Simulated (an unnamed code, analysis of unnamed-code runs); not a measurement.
**Li vacancy with H in LiTaO3: local vibrational mode against experiment**

How near does this set-up come to the measured local vibrational mode? Subject: Li vacancy with H in LiTaO3. Set-up: PBE, 80-site cell, PBE lattice, 420 eV, k: the single point 1/4 1/4 1/4, anharmonic cut along the mode. The model is a cell of 80 host atoms with 1 Li taken out and 1 H put in. The frequencies come from force constants among the defect atom and its neighbours, with the masses of the isotopes named.

Measured beforehand: O-H stretch, 1H: 3475 cm⁻¹, by FT-IR absorption (“Optical Properties of Mg, Fe, Co-Doped Near-Stoichiometric LiTaO3 Single Crystals”, 2012, pmc:5448910). The runs below try to reproduce this.

Calculated with the unnamed code; plane-wave PAW DFT, PBE; relaxation of all atoms of a defect supercell.

**1. Starting point**

The cell holds 80 atoms: 15 Li, 16 Ta, 48 O and 1 H. Its edges and angles: a = 11.049 Å, b = 11.049 Å, c = 11.049 Å, α = 56.1°, β = 56.1°, γ = 56.1°. It derives from LiTaO3 (space group R3c). Nearest the centre at fractional (0.608, 0.608, 0.607): H80 at 1.08 Å, O65 at 2.07 Å, O56 at 2.08 Å, O37 at 2.08 Å, O68 at 2.28 Å, O39 at 2.28 Å, O60 at 2.29 Å, Ta3 at 3.00 Å.

The host's primitive cell comes from a first run (plane-wave PAW DFT, PBE; relaxation of the host's cell and atoms): vectors of 5.525, 5.525 and 5.525 Å. That is 10.83 Å³ an atom, 2.5 % over the diffraction cell's volume. The supercell is built on it.

**2. Relaxation, charge 0**

Every later number rests on the structure around the defect, so the atoms are relaxed at the host's lattice first.

relax/input.yaml reads:

```yaml
relax:
  f_tol: 0.01
  max_steps: 80
  random_displacement: { amplitude: 0.02, seed: 925 }
crystal:
  lattice:
    - [5.19154989, 2.99734269, 9.28150887]
    - [-5.19154989, 2.99734269, 9.28150887]
    - [0.0, -5.99468548, 9.28150883]
  atoms:
    - { symbol: Li, position: [0.358739675, 0.358739675, 0.358739675] }
    - { symbol: Li, position: [0.108739675, 0.108739675, 0.108739675] }
    - { symbol: Ta, position: [0.499806677, 0.499806677, 0.499806677] }
    - { symbol: Ta, position: [0.249806677, 0.249806677, 0.249806677] }
    - { symbol: O, position: [0.136613302, 0.318760619, 0.440529728] }
    - { symbol: O, position: [0.318760619, 0.440529728, 0.136613302] }
    - { symbol: O, position: [0.440529728, 0.136613302, 0.318760619] }
    - { symbol: O, position: [0.190529728, 0.068760619, 0.386613302] }
    - { symbol: O, position: [0.386613302, 0.190529728, 0.068760619] }
    - { symbol: O, position: [0.068760619, 0.386613302, 0.190529728] }
    - { symbol: Li, position: [0.358739675, 0.358739675, 0.858739675] }
    - { symbol: Li, position: [0.108739675, 0.108739675, 0.608739675] }
    - { symbol: Ta, position: [0.499806677, 0.499806677, 0.999806677] }
    - { symbol: Ta, position: [0.249806677, 0.249806677, 0.749806677] }
    - { symbol: O, position: [0.136613302, 0.318760619, 0.940529728] }
    - { symbol: O, position: [0.318760619, 0.440529728, 0.636613302] }
    - { symbol: O, position: [0.440529728, 0.136613302, 0.818760619] }
    - { symbol: O, position: [0.190529728, 0.068760619, 0.886613302] }
    - { symbol: O, position: [0.386613302, 0.190529728, 0.568760619] }
    - { symbol: O, position: [0.068760619, 0.386613302, 0.690529728] }
    - { symbol: Li, position: [0.358739675, 0.858739675, 0.358739675] }
    - { symbol: Li, position: [0.108739675, 0.608739675, 0.108739675] }
    - { symbol: Ta, position: [0.499806677, 0.999806677, 0.499806677] }
    - { symbol: Ta, position: [0.249806677, 0.749806677, 0.249806677] }
    - { symbol: O, position: [0.136613302, 0.818760619, 0.440529728] }
    - { symbol: O, position: [0.318760619, 0.940529728, 0.136613302] }
    - { symbol: O, position: [0.440529728, 0.636613302, 0.318760619] }
    - { symbol: O, position: [0.190529728, 0.568760619, 0.386613302] }
    - { symbol: O, position: [0.386613302, 0.690529728, 0.068760619] }
    - { symbol: O, position: [0.068760619, 0.886613302, 0.190529728] }
    - { symbol: Li, position: [0.358739675, 0.858739675, 0.858739675] }
    - { symbol: Li, position: [0.108739675, 0.608739675, 0.608739675] }
    - { symbol: Ta, position: [0.499806677, 0.999806677, 0.999806677] }
    - { symbol: Ta, position: [0.249806677, 0.749806677, 0.749806677] }
    - { symbol: O, position: [0.136613302, 0.818760619, 0.940529728] }
    - { symbol: O, position: [0.318760619, 0.940529728, 0.636613302] }
    - { symbol: O, position: [0.440529728, 0.636613302, 0.818760619] }
    - { symbol: O, position: [0.190529728, 0.568760619, 0.886613302] }
    - { symbol: O, position: [0.386613302, 0.690529728, 0.568760619] }
    - { symbol: O, position: [0.068760619, 0.886613302, 0.690529728] }
    - { symbol: Li, position: [0.858739675, 0.358739675, 0.358739675] }
    - { symbol: Li, position: [0.608739675, 0.108739675, 0.108739675] }
    - { symbol: Ta, position: [0.999806677, 0.499806677, 0.499806677] }
    - { symbol: Ta, position: [0.749806677, 0.249806677, 0.249806677] }
    - { symbol: O, position: [0.636613302, 0.318760619, 0.440529728] }
    - { symbol: O, position: [0.818760619, 0.440529728, 0.136613302] }
    - { symbol: O, position: [0.940529728, 0.136613302, 0.318760619] }
    - { symbol: O, position: [0.690529728, 0.068760619, 0.386613302] }
    - { symbol: O, position: [0.886613302, 0.190529728, 0.068760619] }
    - { symbol: O, position: [0.568760619, 0.386613302, 0.190529728] }
    - { symbol: Li, position: [0.858739675, 0.358739675, 0.858739675] }
    - { symbol: Li, position: [0.608739675, 0.108739675, 0.608739675] }
    - { symbol: Ta, position: [0.999806677, 0.499806677, 0.999806677] }
    - { symbol: Ta, position: [0.749806677, 0.249806677, 0.749806677] }
    - { symbol: O, position: [0.636613302, 0.318760619, 0.940529728] }
    - { symbol: O, position: [0.818760619, 0.440529728, 0.636613302] }
    - { symbol: O, position: [0.940529728, 0.136613302, 0.818760619] }
    - { symbol: O, position: [0.690529728, 0.068760619, 0.886613302] }
    - { symbol: O, position: [0.886613302, 0.190529728, 0.568760619] }
    - { symbol: O, position: [0.568760619, 0.386613302, 0.690529728] }
    - { symbol: Li, position: [0.858739675, 0.858739675, 0.358739675] }
    - { symbol: Li, position: [0.608739675, 0.608739675, 0.108739675] }
    - { symbol: Ta, position: [0.999806677, 0.999806677, 0.499806677] }
    - { symbol: Ta, position: [0.749806677, 0.749806677, 0.249806677] }
    - { symbol: O, position: [0.636613302, 0.818760619, 0.440529728] }
    - { symbol: O, position: [0.818760619, 0.940529728, 0.136613302] }
    - { symbol: O, position: [0.940529728, 0.636613302, 0.318760619] }
    - { symbol: O, position: [0.690529728, 0.568760619, 0.386613302] }
    - { symbol: O, position: [0.886613302, 0.690529728, 0.068760619] }
    - { symbol: O, position: [0.568760619, 0.886613302, 0.190529728] }
    - { symbol: Li, position: [0.858739675, 0.858739675, 0.858739675] }
    - { symbol: Ta, position: [0.999806677, 0.999806677, 0.999806677] }
    - { symbol: Ta, position: [0.749806677, 0.749806677, 0.749806677] }
    - { symbol: O, position: [0.636613302, 0.818760619, 0.940529728] }
    - { symbol: O, position: [0.818760619, 0.940529728, 0.636613302] }
    - { symbol: O, position: [0.940529728, 0.636613302, 0.818760619] }
    - { symbol: O, position: [0.690529728, 0.568760619, 0.886613302] }
    - { symbol: O, position: [0.886613302, 0.690529728, 0.568760619] }
    - { symbol: O, position: [0.568760619, 0.886613302, 0.690529728] }
    - { symbol: H, position: [0.522608728, 0.623428302, 0.717613619] }
basis:
  ecutwfc: 420
  xc_grid: 2
hamiltonian:
  xc: pbe
kpoints:
  mp_grid: { grid: [1, 1, 1], shift: [0.25, 0.25, 0.25] }
scf:
  occupations: { method: fermi_dirac, width: 0.01 }
  max_iter: 120
output:
  forces: true
checkpoint:
  write: "../relax.run"
  compress: false
  write_wavefunctions: true
  write_every: 100000
```

Started as:

```
$ dft run input.yaml --threads 2 --pin off --max-ram 4710MiB --backend cpu --events-out ev --progress --plain --runs-dir out
```

Numbers of over 12 decimals in the logs are rounded to 6 here.

What it wrote:

```text
[... repeated set-up lines and file paths are left out, and long positions are rounded to six places ...]
Engine: dft, aarch64-unknown-linux-gnu
Pseudopotentials: kind: paw
Pseudopotential: Li, paw, valence charge 3, recommended cutoff 420 eV (normal), Li.paw
Pseudopotential: Ta, paw, valence charge 13, recommended cutoff 420 eV (normal), Ta.paw
Pseudopotential: O, paw, valence charge 6, recommended cutoff 420 eV (normal), O.paw
Pseudopotential: H, paw, valence charge 1, recommended cutoff 420 eV (normal), H.paw
Functional definition: PBE
  parameter kappa = 0.804
  parameter beta = 0.066725
  exchange = pbe_x(kappa = kappa, mu = beta*pi^2/3)
  correlation = pbe_c(beta = beta)
Crystal: 80 atoms, lattice volume = 866.569 Å³
Basis set: ecut = 420 eV, 16993 PW (Γ), exchange–correlation on 150×150×150 points (8 copies of the dense FFT grid, shifted against one another)
Bands: 351, of which v1, the nominal top of the filled ones, is band 271 counted from 1 (270 counted from 0)
Symmetry: 1 space group operations
k-points: 1
Non-local potential: Li, projectors of the file, l = 0: 3, l = 1: 2, l = 2: 1
Non-local potential: Ta, projectors of the file, l = 0: 3, l = 1: 2, l = 2: 2, l = 3: 1
Non-local potential: O, projectors of the file, l = 0: 2, l = 1: 2, l = 2: 1
Non-local potential: H, projectors of the file, l = 0: 2, l = 1: 1
PAW form: soft (Blöchl's): semilocal exchange-correlation on the pseudo side does not see the compensation charge
PAW one-centre angular grid: Li, 110 points (default); XC on 64 Gauss nodes
PAW one-centre angular grid: Ta, 590 points (default); XC on 64 Gauss nodes
PAW one-centre angular grid: O, 110 points (default); XC on 64 Gauss nodes
PAW one-centre angular grid: H, 110 points (default); XC on 64 Gauss nodes
Initial density: superposition of atomic densities (neutral atoms: chi_scale 0, normalization atom), corrected by the library's trained network
Initial wavefunctions: pseudopotential atomic-orbital guess
Functional: x = pbe(κ = 0.804, μ = 0.219515), c = pbe(β = 0.066725)
SCF iter   1: F=—  HF=-189333.830988 eV  |F-HF|=—  |Δ(HF+E_count)|=         —  Δρ=1.82e-3  dr2=1.97e-2  ethr=1.77e-3  ⟨swp⟩=6.0  Hψ=1318  notcnv=0  defer=62
preconditioner: auto → Resta (q_TF=auto, 2.523 Å⁻¹)  ε∞=5.0  [insulator: Δε(μ)=3.535 eV  Ē_g=12.349 eV  σ=0.010 eV  W_gap=1.00  n_scr=234 (ndim 8)  ℏωp=24.7 eV  f_vac=0.022  D(μ)=0.00/eV (n_scr^D=0)  ε∞_Penn≈5.0]
SCF iter   2: F=—  HF=-189333.835545 eV  |F-HF|=—  |Δ(HF+E_count)|=   4.56e-3  Δρ=9.62e-4  dr2=4.41e-3  ethr=3.63e-6  ⟨swp⟩=3.0  Hψ=682  notcnv=0  defer=75
SCF iter   3: F=—  HF=-189333.840549 eV  |F-HF|=—  |Δ(HF+E_count)|=   5.00e-3  Δρ=4.30e-4  dr2=1.46e-3  ethr=8.14e-7  ⟨swp⟩=2.0  Hψ=473  notcnv=0  defer=75
SCF iter   4: F=—  HF=-189333.841039 eV  |F-HF|=—  |Δ(HF+E_count)|=   4.90e-4  Δρ=1.10e-4  dr2=1.10e-4  ethr=2.70e-7  ⟨swp⟩=2.0  Hψ=468  notcnv=0  defer=75
SCF iter   5: F=—  HF=-189333.841088 eV  |F-HF|=—  |Δ(HF+E_count)|=   4.89e-5  Δρ=5.70e-5  dr2=2.68e-5  ethr=2.04e-8  ⟨swp⟩=3.0  Hψ=469  notcnv=0  defer=75
SCF iter   6: F=—  HF=-189333.841092 eV  |F-HF|=—  |Δ(HF+E_count)|=   4.46e-6  Δρ=2.16e-5  dr2=3.68e-6  ethr=4.95e-9  ⟨swp⟩=3.0  Hψ=470  notcnv=0  defer=75
SCF iter   7: F=-189333.841094 eV  HF=-189333.841095 eV  |F-HF|=2.80e-7  |Δ(HF+E_count)|=   2.51e-6  Δρ=1.13e-5  dr2=1.05e-6  ethr=4.61e-10  ⟨swp⟩=4.0  Hψ=1041  notcnv=0
SCF 1 converged in 7 iterations: F = -189333.841094 eV  dr2 = 1.05e-6
  greatest PAW one-centre occupation: 1.000 electrons in one spin orbital (limit 2), on the Li atom at site 30 (counted from 0), in its partial waves of l = 0
relax step   1: F+E_penalty+E_count = -189333.84109424 eV  Δ(F+E_penalty+E_count) = +0.000e0 eV  max|allowed force component| = 2.779e0 eV/Å  Δτ_max = 0.0000 Å  (7 SCF iters, dr2 threshold 2.50e-6 eV, accepted)
[... the SCF cycles and remarks between the steps are left out from here to the last step ...]
relax step   2: F+E_penalty+E_count = -189334.72576543 eV  Δ(F+E_penalty+E_count) = -8.847e-1 eV  max|allowed force component| = 1.266e0 eV/Å  Δτ_max = 0.1982 Å  (7 SCF iters, dr2 threshold 1.00e-4 eV, accepted)
relax step   3: F+E_penalty+E_count = -189334.82799120 eV  Δ(F+E_penalty+E_count) = -1.022e-1 eV  max|allowed force component| = 6.957e-1 eV/Å  Δτ_max = 0.0841 Å  (5 SCF iters, dr2 threshold 1.00e-4 eV, accepted)
relax step   4: F+E_penalty+E_count = -189334.88433806 eV  Δ(F+E_penalty+E_count) = -5.635e-2 eV  max|allowed force component| = 2.456e-1 eV/Å  Δτ_max = 0.2000 Å  (6 SCF iters, dr2 threshold 1.00e-4 eV, accepted)
relax step   5: F+E_penalty+E_count = -189334.90661372 eV  Δ(F+E_penalty+E_count) = -2.228e-2 eV  max|allowed force component| = 3.332e-1 eV/Å  Δτ_max = 0.1512 Å  (6 SCF iters, dr2 threshold 7.51e-6 eV, accepted)
relax step   6: F+E_penalty+E_count = -189334.91340949 eV  Δ(F+E_penalty+E_count) = -6.796e-3 eV  max|allowed force component| = 1.745e-1 eV/Å  Δτ_max = 0.0429 Å  (5 SCF iters, dr2 threshold 1.38e-5 eV, accepted)
relax step   7: F+E_penalty+E_count = -189334.89600757 eV  Δ(F+E_penalty+E_count) = +1.740e-2 eV  max|allowed force component| = 2.270e-1 eV/Å  Δτ_max = 0.0377 Å  (7 SCF iters, dr2 threshold 8.35e-6 eV, rejected (line search))
relax step   8: F+E_penalty+E_count = -189334.91717492 eV  Δ(F+E_penalty+E_count) = -3.765e-3 eV  max|allowed force component| = 3.901e-2 eV/Å  Δτ_max = 0.0188 Å  (8 SCF iters, accepted)
relax step   9: F+E_penalty+E_count = -189334.91739428 eV  Δ(F+E_penalty+E_count) = -2.194e-4 eV  max|allowed force component| = 1.880e-2 eV/Å  Δτ_max = 0.0158 Å  (7 SCF iters, accepted)
relax step  10: F+E_penalty+E_count = -189334.91765517 eV  Δ(F+E_penalty+E_count) = -2.609e-4 eV  max|allowed force component| = 1.219e-2 eV/Å  Δτ_max = 0.0084 Å  (7 SCF iters, accepted)
SCF iter   1: F=—  HF=-189334.917534 eV  |F-HF|=—  |Δ(HF+E_count)|=         —  Δρ=7.53e-5  dr2=3.68e-5  ethr=6.64e-8  ⟨swp⟩=4.0  Hψ=763  notcnv=0  defer=75
SCF iter   2: F=—  HF=-189334.917696 eV  |F-HF|=—  |Δ(HF+E_count)|=   1.62e-4  Δρ=3.98e-5  dr2=9.17e-6  ethr=6.79e-9  ⟨swp⟩=1.0  Hψ=404  notcnv=0  defer=75
SCF iter   3: F=—  HF=-189334.917695 eV  |F-HF|=—  |Δ(HF+E_count)|=   4.41e-7  Δρ=2.01e-5  dr2=3.38e-6  ethr=1.69e-9  ⟨swp⟩=2.0  Hψ=468  notcnv=0  defer=75
SCF iter   4: F=—  HF=-189334.917695 eV  |F-HF|=—  |Δ(HF+E_count)|=   5.24e-7  Δρ=4.24e-6  dr2=1.71e-7  ethr=6.24e-10  ⟨swp⟩=2.0  Hψ=417  notcnv=0  defer=75
SCF iter   5: F=-189334.917695 eV  HF=-189334.917695 eV  |F-HF|=9.66e-9  |Δ(HF+E_count)|=   2.29e-8  Δρ=1.77e-6  dr2=2.63e-8  ethr=1.85e-11  ⟨swp⟩=4.0  Hψ=938  notcnv=0
SCF 11 converged in 5 iterations: F = -189334.917695 eV  dr2 = 2.63e-8
relax step  11: F+E_penalty+E_count = -189334.91769469 eV  Δ(F+E_penalty+E_count) = -3.952e-5 eV  max|allowed force component| = 3.681e-3 eV/Å  Δτ_max = 0.0014 Å  (5 SCF iters, accepted)
NSCF: frozen V_eff on 1 k-points
the band table was solved once a step of the walk had ended and its energy, with any forces and stress, was formed, with the checks that follow a solve (1427 applications of the Hamiltonian). They found nothing against the state; [...]
SCF converged after 5 iterations
Free energy (F): -189334.917695 eV
Harris-Foulkes:  -189334.917695 eV  (|F-HF|=9.66e-9)
Internal energy: -189334.917695 eV  (E = F + TS)
E sigma→0 (E₀):  -189334.917695 eV
Fermi energy:    9.278784 eV
--- Per-component energies (eV) ---
  E_band       = -4861.904712
  E_kinetic    = 14567.254949
  E_local      = -32570.644082  (includes V_loc(G=0)·N_el)
  E_nonlocal   = 2032.736829
  E_hartree    = 11411.969930
  E_xc         = -7202.949392
  E_vxc        = -7995.788904  (∫ρ·V_xc dr)
  E_paw        = -142255.575505  (= ΣΔE_a)
  E_vpaw       = -3719.525133  (= ΣTr[D̂ρ^β])
  E_aug_tail   = 0.119752  (compensation charges beyond the density's cutoff)
  E_ewald      = -35317.830176
  E_smearing   = -0.000000  (= −TS)
  E_closure    = -0.000000  (closes the sum)
  Σ components = -189334.917695   (vs F -189334.917695, Δ=0.00e0)
--- Forces (eV/Å), atoms counted from 1 ---
  atom   1  Li     0.00069113    -0.00056876     0.00054108
  atom   2  Li    -0.00026305    -0.00034865     0.00000270
  [... 10 atoms left out ...]
  atom  13  Ta     0.00368084     0.00134957     0.00006790
  [... 20 atoms left out ...]
  atom  34  Ta     0.00105935     0.00053858     0.00088194
  [... 1 atom left out ...]
  atom  36  O     -0.00072816     0.00111381     0.00022502
  atom  37  O      0.00028087    -0.00086388     0.00029484
  [... 1 atom left out ...]
  atom  39  O     -0.00018470     0.00022543    -0.00049308
  [... 16 atoms left out ...]
  atom  56  O     -0.00019408     0.00148417     0.00026736
  [... 3 atoms left out ...]
  atom  60  O      0.00008572     0.00078353     0.00100078
  [... 4 atoms left out ...]
  atom  65  O      0.00065860    -0.00009794     0.00038614
  [... 2 atoms left out ...]
  atom  68  O     -0.00000248     0.00013583     0.00004059
  [... 11 atoms left out ...]
  atom  80  H      0.00061137     0.00053379     0.00029242
  max |Σ_I F_I| component: 6.43e-5 eV/Å
--- Band table (eV) ---
  k-point 0: bands = ["-59.8375", "-59.7880", "-59.7629", "-59.7189", [... 343 left out ...] "17.4816", "17.4990", "17.5468", "17.5835"]
--- Relaxed structure (11 steps of the walk, 10 accepted, 0 SCFs on fresh bases) ---
  F+E_penalty+E_count = -189334.91769469 eV   max|allowed force component| = 3.681e-3 eV/Å
  atoms:
    - { symbol: Li, position: [0.351825, 0.355261, 0.370062] }
    - { symbol: Li, position: [0.113345, 0.106632, 0.104229] }
    [... 10 atoms left out ...]
    - { symbol: Ta, position: [0.503137, 0.488211, 1.017308] }
    [... 20 atoms left out ...]
    - { symbol: Ta, position: [0.244785, 0.753716, 0.744987] }
    [... 1 atom left out ...]
    - { symbol: O, position: [0.318285, 0.940244, 0.634106] }
    - { symbol: O, position: [0.449564, 0.636587, 0.811594] }
    [... 1 atom left out ...]
    - { symbol: O, position: [0.379417, 0.693109, 0.567513] }
    [... 16 atoms left out ...]
    - { symbol: O, position: [0.824274, 0.432461, 0.641677] }
    [... 3 atoms left out ...]
    - { symbol: O, position: [0.565245, 0.382515, 0.692700] }
    [... 4 atoms left out ...]
    - { symbol: O, position: [0.639039, 0.826617, 0.432305] }
    [... 2 atoms left out ...]
    - { symbol: O, position: [0.691421, 0.565767, 0.381856] }
    [... 11 atoms left out ...]
    - { symbol: H, position: [0.544060, 0.627527, 0.718604] }
```

Run time: 9.5 min. Hardware: 2 threads of Arm Neoverse N1, shared host; peak memory 2 GiB; 18 min of CPU time.

Step by step:

```
step  energy less that of the first step (eV)  largest force component (eV/Å)
   1                                   0.0000                          2.7793
   2                                  -0.8847                          1.2662
   3                                  -0.9869                          0.6957
   4                                  -1.0432                          0.2456
   5                                  -1.0655                          0.3332
   6                                  -1.0723                          0.1745
   7                                  -1.0549                          0.2270
   8                                  -1.0761                          0.0390
   9                                  -1.0763                          0.0188
  10                                  -1.0766                          0.0122
  11                                  -1.0766                          0.0037
```

Relaxation step 7 was tried and not accepted.

The atoms that moved most (Å, from the sites as typed, ahead of the random displacement):

```
atom      dx      dy      dz  length
 H80   0.092   0.071   0.246   0.272
Ta13   0.079  -0.129   0.086   0.174
Li62  -0.013   0.002   0.118   0.118
 Li1  -0.016  -0.099   0.008   0.100
 O37   0.049   0.070   0.017   0.087
 O65  -0.027   0.080   0.019   0.087
 O56   0.072  -0.038   0.023   0.085
Ta34  -0.045   0.026  -0.055   0.076
```

The atoms nearest to the centre after the run:

```
atom  distance (Å)
 H80         1.102
 O37         2.006
 O56         2.154
 O65         2.159
 O60         2.346
 O68         2.350
 O39         2.360
 Ta3         2.993
Ta64         3.023
Ta54         3.041
```

Neighbours of the added atoms: H80: O37 0.98, O56 2.57, Ta13 2.63 Å.

Numbers from this step:

- free energy: -189334.9177 eV

The relaxation ends 13 meV an atom lower than the displaced start, with a largest force component of 0.0037 eV/Å.

[end of part 1 of 2]

[Logs are printed without paths, hosts, clocks, repeated set-up lines and the standing remarks that a program may print on its own settings, such as how far it seeks lower states.]

[Hosts, paths, dates, database ids (printed as entryN), source tags and the programs' standing remarks are cut or masked in the printed files.]

[For some hosts the program warned that the k-mesh of the response run may be too coarse for force constants and the static dielectric constant; such warnings are not shown here.]
